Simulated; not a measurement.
Consider FeH2O2, space group P-3m1.

The structure is trigonal, space group P-3m1 (No. 164). The conventional cell has a = 3.243 Å, b = 3.243 Å, c = 4.486 Å, α = 90.00°, β = 90.00°, γ = 120.00°. Fe has 6 O at 2.13 Å nearest. Nearest to H lie 1 O at 0.97 Å. Nearest to O lie 1 H at 0.97 Å and 3 Fe at 2.13 Å. Farther neighbours and most contacts between anions are not listed.

```
Fe H O
1.0
     3.24334    0.00000    0.00000
    -1.62167    2.80882    0.00000
     0.00000    0.00000    4.48560
Fe H O
1 2 2
Cartesian
  0.0000 0.0000 0.0000
  0.0000 1.8725 2.4978
  1.6217 0.9363 1.9878
  0.0000 1.8725 3.4643
  1.6217 0.9363 1.0213
```

Computed with an electronic-structure code: LDA with U = 4.5 eV on Fe d; plane-wave spin-polarised DFT, collinear, default PAW files, self-consistent single point. Run with cutoff 420 eV, 10×10×6 k-mesh, Fermi-Dirac occupations, smearing width 0.1 eV, initial order ferro +, supercell matrix ([1, 0, 0], [0, 1, 0], [0, 0, 1]), start orbitals atoms, PAW set soft 2, starting moments 4 0 0 0 0 μB. The run is spin-polarised. Functional: LDA with U = 4.5 eV on Fe d. The cell is a computed entry of a database, at its computed volume; whether it is the phase that this substance takes at low temperature was not checked, so the results belong to this structure alone.

Question: Give the site moment at this level of theory.

The site moments add up to 3.55 μB, near the cell's 4.00 μB; the rest lies between the atoms. Symmetry leaves 3 kinds of site among the 5 atoms, and equivalent atoms carry values of equal size. Of the site moment by atom, the largest in size is 3.46 μB, on Fe1.

Site moment by atom:

| atom | site moment (μB) |
| --- | --- |
| Fe1 | 3.46 |
| H2 | 0.00 |
| H3 | 0.00 |
| O4 | 0.04 |
| O5 | 0.04 |

Run time: 16 s on 4 threads of Arm Neoverse V1, shared host (SCF, LDA+U, spin-polarised, FeH2O2, 5 atoms, k-mesh 10×10×6, cutoff 420 eV).

[Logs and program files are shortened in this print: banners, set-up blocks, solver, clock and traceback lines can be left out without a mark of their own.]

[Logs are printed without paths, hosts, clocks, repeated set-up lines and the standing remarks that a program may print on its own settings, such as how far it seeks lower states.]

[Hosts, paths, dates, database ids (printed as entryN), source tags and the programs' standing remarks are cut or masked in the printed files.]

[Where a cell is said to come from a database of computed structures, the database is the Materials Project.]
